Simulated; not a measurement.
In doubt: masses and optical values from hybrid runs of this build are listed as unsure (in some of the runs), which bears on the screening that GW takes from such a start.

InS (Pnnm), computed twice by G0W0.

The database entry behind the starting cell differs from later determinations by our own check (old, unrefined inner coordinates), so it need not match the best structure at ambient conditions.

It takes space group Pnnm (No. 58, orthorhombic). The conventional cell has a = 4.443 Å, b = 10.642 Å, c = 3.940 Å, α = 90.00°, β = 90.00°, γ = 90.00°. Nearest to In lie 3 S at 2.56 to 2.58 Å and 1 In at 2.80 Å. Nearest to S lie 3 In at 2.56 to 2.58 Å. Farther neighbours and most contacts between anions are not listed.

```yaml
crystal:
  lattice:
    - [4.44300, 0.00000, 0.00000]
    - [0.00000, 10.64200, 0.00000]
    - [0.00000, 0.00000, 3.94000]
  atoms:
    - { symbol: In, position: [0.12500, 0.12100, 0.00000] }
    - { symbol: In, position: [0.87500, 0.87900, 0.00000] }
    - { symbol: In, position: [0.62500, 0.37900, 0.50000] }
    - { symbol: In, position: [0.37500, 0.62100, 0.50000] }
    - { symbol: S, position: [0.99500, 0.35500, 0.00000] }
    - { symbol: S, position: [0.00500, 0.64500, 0.00000] }
    - { symbol: S, position: [0.49500, 0.14500, 0.50000] }
    - { symbol: S, position: [0.50500, 0.85500, 0.50000] }
```

The cell and positions come from the Crystallography Open Database and are kept as given unless a step says otherwise. PAW set soft_2, made with PBE.

The first (start LDA, 4×2×4 mesh, 1021 empty bands, screening to 180 eV; 1 × NVIDIA H100 80GB HBM3 (shared by 6 runs) with 3 threads of AMD EPYC 7R13 (Zen 3), shared host) gave, on its mesh: starting gap 1.03 eV, G0W0 gap 1.68 eV, RPA ε∞ (mean) 11.53, 59 s.

The second gave: starting gap 2.48 eV, G0W0 gap 2.26 eV, RPA ε∞ (mean) 6.67, 4.8 min.

What was changed in the input? Choose among start, files, mesh, bands and cutoff, frequency model or another key.

Changed: start from LDA to PBE0. A jump of this size in the start, with ε∞ moving the other way, marks another functional. Other changes could give like numbers; this is the one that was made.

Limits: not at the basis limit; no spin-orbit coupling; coarse k mesh.

[Paths, hosts, dates, memory and timing lines, banners, echoed tables and standing remarks are left out of the program output.]

[Logs are printed without paths, hosts, clocks, repeated set-up lines and the standing remarks that a program may print on its own settings, such as how far it seeks lower states.]

[Runs of the session that timed out or met a known fault of the program may be left out.]

[Cells called generated may have been cut or substituted from an entry of the Crystallography Open Database or the Materials Project.]

[Hosts, paths, dates, database ids (printed as entryN), source tags and the programs' standing remarks are cut or masked in the printed files.]
